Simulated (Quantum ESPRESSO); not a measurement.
**HfO2 (Fm-3m): pressure coefficients of the zone-centre modes**

How do the zone-centre modes of HfO2 (Fm-3m) shift under hydrostatic pressure?

Calculated with Quantum ESPRESSO 7.5; DFT PBEsol, scalar-relativistic, plane waves, PseudoDojo norm-conserving pseudopotentials.

## Step 1: The relaxed structure

It takes space group Fm-3m (No. 225, cubic). The conventional cell has a = 5.022 Å, b = 5.022 Å, c = 5.022 Å, α = 90.00°, β = 90.00°, γ = 90.00°. Hf has 8 O at 2.17 Å nearest. Nearest to O lie 4 Hf at 2.17 Å. Farther neighbours and most contacts between anions are not listed.

As a file:

```xyz
3
Lattice="-2.5109 0.0000 2.5109 0.0000 2.5109 2.5109 -2.5109 2.5109 0.0000" Properties=species:S:1:pos:R:3 pbc="T T T"
Hf    0.0000    0.0000    0.0000
O    -3.7663    3.7663    3.7663
O    -1.2554    1.2554    1.2554
```

This is the cell after its relaxation at this level of theory, not the database cell from which that began.

## Step 2: Runs at several pressures

At each target pressure cell and atoms are relaxed, then the response at Γ is solved (no LO-TO term, no sum rule). Modes are followed by their symmetry labels, the optical ones numbered from below. Cutoff 92 Ry, k mesh 8×8×8. The relaxations use a cutoff a fifth higher.

From the response at 20 GPa:

Output:

```text
[banners, grids, parts of the stress and lines that vanish by symmetry left out]
Program PHONON v.7.5
     Reading xml data from directory:

[...]
Exchange-correlation= PBESOL
                           (   1   4  10   8   0   0   0)
[...]
kinetic-energy cut-off    =      92.0000  Ry
     charge density cut-off    =     368.0000  Ry
     convergence threshold     =      1.0E-18
[...]
Exchange-correlation= PBESOL
                           (   1   4  10   8   0   0   0)
[...]
q = (   0.0000000   0.0000000   0.0000000 )
     49 Sym.Ops. (with q -> -q+G )
     G cutoff =  803.8612  (  23829 G-vectors)     FFT grid: ( 45, 45, 45)
     number of k points=    29
[...]
Mode symmetry, O_h (m-3m)  point group:
[...]
Dielectric constant
[...]
End of electric fields calculation
          Dielectric constant in cartesian axis
          (       5.204949865      -0.000000000       0.000000000 )
          (      -0.000000000       5.204949865      -0.000000000 )
          (       0.000000000      -0.000000000       5.204949865 )
          Effective charges (d Force / dE) in cartesian axis without acoustic sum rule applied (asr)
           atom    1  Hf    Mean Z*:        5.55140
      Ex  (        5.55140       -0.00000        0.00000 )
      Ey  (       -0.00000        5.55140       -0.00000 )
      Ez  (        0.00000       -0.00000        5.55140 )
           atom    2  O     Mean Z*:       -2.77546
      Ex  (       -2.77546       -0.00000        0.00000 )
      Ey  (       -0.00000       -2.77546       -0.00000 )
      Ez  (        0.00000       -0.00000       -2.77546 )
           atom    3  O     Mean Z*:       -2.77546
      Ex  (       -2.77546        0.00000       -0.00000 )
      Ey  (        0.00000       -2.77546       -0.00000 )
      Ez  (        0.00000        0.00000       -2.77546 )
          Effective charges Sum: Mean:        0.00048
[...]
Effective charges (d Force / dE) in cartesian axis with asr applied:
           atom    1  Hf    Mean Z*:        5.55124
[...]
atom    2  O     Mean Z*:       -2.77562
[...]
atom    3  O     Mean Z*:       -2.77562
[...]
Representation #   1 modes #   1   2   3
[...]
End of self-consistent calculation
     Convergence has been achieved
     Representation #   2 modes #   4   5   6
[...]
End of self-consistent calculation
     Convergence has been achieved
     Representation #   3 modes #   7   8   9
[...]
End of self-consistent calculation
     Convergence has been achieved
[...]
Dielectric constant in cartesian axis
          (       5.204949865      -0.000000000       0.000000000 )
          (      -0.000000000       5.204949865      -0.000000000 )
          (       0.000000000      -0.000000000       5.204949865 )
          Effective charges (d Force / dE) in cartesian axis without acoustic sum rule applied (asr)
           atom    1  Hf    Mean Z*:        5.55140
      Ex  (        5.55140       -0.00000        0.00000 )
      Ey  (       -0.00000        5.55140       -0.00000 )
      Ez  (        0.00000       -0.00000        5.55140 )
           atom    2  O     Mean Z*:       -2.77546
      Ex  (       -2.77546       -0.00000        0.00000 )
      Ey  (       -0.00000       -2.77546       -0.00000 )
      Ez  (        0.00000       -0.00000       -2.77546 )
           atom    3  O     Mean Z*:       -2.77546
      Ex  (       -2.77546        0.00000       -0.00000 )
      Ey  (        0.00000       -2.77546       -0.00000 )
      Ez  (        0.00000        0.00000       -2.77546 )
          Effective charges Sum: Mean:        0.00048
[...]
Effective charges (d Force / dE) in cartesian axis with asr applied:
           atom    1  Hf    Mean Z*:        5.55124
[...]
atom    2  O     Mean Z*:       -2.77562
[...]
atom    3  O     Mean Z*:       -2.77562
[...]
q = (    0.000000000   0.000000000   0.000000000 )
[...]
freq (    1) =      -0.050202 [THz] =      -1.674563 [cm-1]
     freq (    2) =      -0.050202 [THz] =      -1.674563 [cm-1]
     freq (    3) =      -0.050202 [THz] =      -1.674563 [cm-1]
     freq (    4) =       9.068007 [THz] =     302.476143 [cm-1]
     freq (    5) =       9.068007 [THz] =     302.476143 [cm-1]
     freq (    6) =       9.068007 [THz] =     302.476143 [cm-1]
     freq (    7) =      19.351263 [THz] =     645.488656 [cm-1]
     freq (    8) =      19.351263 [THz] =     645.488656 [cm-1]
     freq (    9) =      19.351263 [THz] =     645.488656 [cm-1]
[...]
Mode symmetry, O_h (m-3m)  point group:
     freq (   1-   3) =         -1.7  [cm-1]   --> T_1u G_15  G_4- I
     freq (   4-   6) =        302.5  [cm-1]   --> T_1u G_15  G_4- I
     freq (   7-   9) =        645.5  [cm-1]   --> T_2g G_25' G_5+ R

   JOB DONE.
```

The run near 4.0 GPa is held back.

```
pressure (GPa)  volume (Å³/atom)  T1u (cm⁻¹)  T2g (cm⁻¹)
         -4.00            10.717      220.62      572.14
          0.00            10.553      236.94      585.74
          4.00            10.402           ?           ?
          8.00            10.261      265.78      611.10
         12.00            10.129      278.75      623.00
         16.00            10.006      290.95      634.45
         20.00             9.889      302.48      645.49
```

## Step 3: The fit

With u = ln(V/V₀), counted from the first relaxed cell, a cubic through P(u) has the slope −B at u = 0, which gives B = 268 GPa. Polynomials ln ω = ln ω₀ − γ u + c u² + d u³ through the other rows give γ, and the pressure coefficient is dω/dP = γ ω₀ / B. The held-back run has u = -0.0144.

| mode | ω₀ (cm⁻¹) | γ | c | d | dω/dP (cm⁻¹/GPa) | secant from -4 to 8 GPa | predicted at 4.0 GPa |
| --- | --- | --- | --- | --- | --- | --- | --- |
| T1u | 236.9 | 4.421 | -12.73 | -39.6 | 3.90 | 3.76 | 251.9 |
| T2g | 585.7 | 1.519 | -0.35 | 0.2 | 3.32 | 3.25 | 598.7 |

## Step 4: The run that was held back

Output:

```text
[banners, grids, parts of the stress and lines that vanish by symmetry left out]
[banner, memory and clock lines left out]
Program PHONON v.7.5

[...]
Exchange-correlation= PBESOL
                           (   1   4  10   8   0   0   0)
[...]
kinetic-energy cut-off    =      92.0000  Ry
     charge density cut-off    =     368.0000  Ry
     convergence threshold     =      1.0E-18
[...]
Exchange-correlation= PBESOL
                           (   1   4  10   8   0   0   0)
[...]
q = (   0.0000000   0.0000000   0.0000000 )
     49 Sym.Ops. (with q -> -q+G )
     G cutoff =  831.3908  (  25101 G-vectors)     FFT grid: ( 45, 45, 45)
     number of k points=    29
[...]
Mode symmetry, O_h (m-3m)  point group:
[...]
Dielectric constant
[...]
End of electric fields calculation
          Dielectric constant in cartesian axis
          (       5.221292178      -0.000000000       0.000000000 )
          (      -0.000000000       5.221292178      -0.000000000 )
          (       0.000000000      -0.000000000       5.221292178 )
          Effective charges (d Force / dE) in cartesian axis without acoustic sum rule applied (asr)
           atom    1  Hf    Mean Z*:        5.52540
      Ex  (        5.52540       -0.00000       -0.00000 )
      Ey  (       -0.00000        5.52540       -0.00000 )
      Ez  (       -0.00000        0.00000        5.52540 )
           atom    2  O     Mean Z*:       -2.76245
      Ex  (       -2.76245        0.00000       -0.00000 )
      Ey  (        0.00000       -2.76245        0.00000 )
      Ez  (       -0.00000        0.00000       -2.76245 )
[...]
(       0.000000000      -0.000000000       5.221292178 )
          Effective charges (d Force / dE) in cartesian axis without acoustic sum rule applied (asr)
           atom    1  Hf    Mean Z*:        5.52540
      Ex  (        5.52540       -0.00000       -0.00000 )
      Ey  (       -0.00000        5.52540       -0.00000 )
      Ez  (       -0.00000        0.00000        5.52540 )
           atom    2  O     Mean Z*:       -2.76245
      Ex  (       -2.76245        0.00000       -0.00000 )
      Ey  (        0.00000       -2.76245        0.00000 )
      Ez  (       -0.00000        0.00000       -2.76245 )
           atom    3  O     Mean Z*:       -2.76245
      Ex  (       -2.76245        0.00000        0.00000 )
      Ey  (       -0.00000       -2.76245       -0.00000 )
      Ez  (        0.00000       -0.00000       -2.76245 )
          Effective charges Sum: Mean:        0.00051
[...]
Effective charges (d Force / dE) in cartesian axis with asr applied:
           atom    1  Hf    Mean Z*:        5.52523
[...]
atom    2  O     Mean Z*:       -2.76262
[...]
atom    3  O     Mean Z*:       -2.76262
[...]
q = (    0.000000000   0.000000000   0.000000000 )
[...]
freq (    1) =      -0.054291 [THz] =      -1.810953 [cm-1]
     freq (    2) =      -0.054291 [THz] =      -1.810953 [cm-1]
     freq (    3) =      -0.054291 [THz] =      -1.810953 [cm-1]
     freq (    4) =       7.551856 [THz] =     251.902802 [cm-1]
     freq (    5) =       7.551856 [THz] =     251.902802 [cm-1]
     freq (    6) =       7.551856 [THz] =     251.902802 [cm-1]
     freq (    7) =      17.948490 [THz] =     598.697176 [cm-1]
     freq (    8) =      17.948490 [THz] =     598.697176 [cm-1]
     freq (    9) =      17.948490 [THz] =     598.697176 [cm-1]
[...]
Mode symmetry, O_h (m-3m)  point group:
     freq (   1-   3) =         -1.8  [cm-1]   --> T_1u G_15  G_4- I
     freq (   4-   6) =        251.9  [cm-1]   --> T_1u G_15  G_4- I
     freq (   7-   9) =        598.7  [cm-1]   --> T_2g G_25' G_5+ R
```

It gives 251.90 (T1u) and 598.70 (T2g) cm⁻¹; the largest miss is 0.01 cm⁻¹.

## Step 5: Summary of results

| Property | Result |
| --- | --- |
| pressure coefficient of T1u | 3.90 cm⁻¹/GPa |
| pressure coefficient of T2g | 3.32 cm⁻¹/GPa |
| bulk modulus | 268 GPa |

Of the modes listed, the T1u mode of HfO2 (Fm-3m) shifts most, by 3.9 cm⁻¹ a GPa at zero pressure. All listed modes stiffen under pressure. These are harmonic values at zero temperature for the structure held in this symmetry; a run at Γ can't show instabilities elsewhere in the zone, and a change of phase was not looked for.

Wall times in the study that this comes from, which may hold more runs than are used here (PBEsol, HfO2, 3 atoms, k-mesh 8×8×8, cutoff 92 Ry), all on 4 MPI ranks of Arm Neoverse V1, shared host:

| program | run | runs | wall time |
| --- | --- | --- | --- |
| Quantum ESPRESSO's pw.x | SCF | 7 | 17 to 24 s each |
| Quantum ESPRESSO's ph.x | phonons by linear response | 7 | 4.7 to 5 min each |

Each time is that of one step. Some steps read the files of earlier runs, which need not all be listed here.

[Host names and launcher messages were left out of these logs when they were recorded.]

[Logs are printed without paths, hosts, clocks, repeated set-up lines and the standing remarks that a program may print on its own settings, such as how far it seeks lower states.]

[Hosts, paths, dates, database ids (printed as entryN), source tags and the programs' standing remarks are cut or masked in the printed files.]
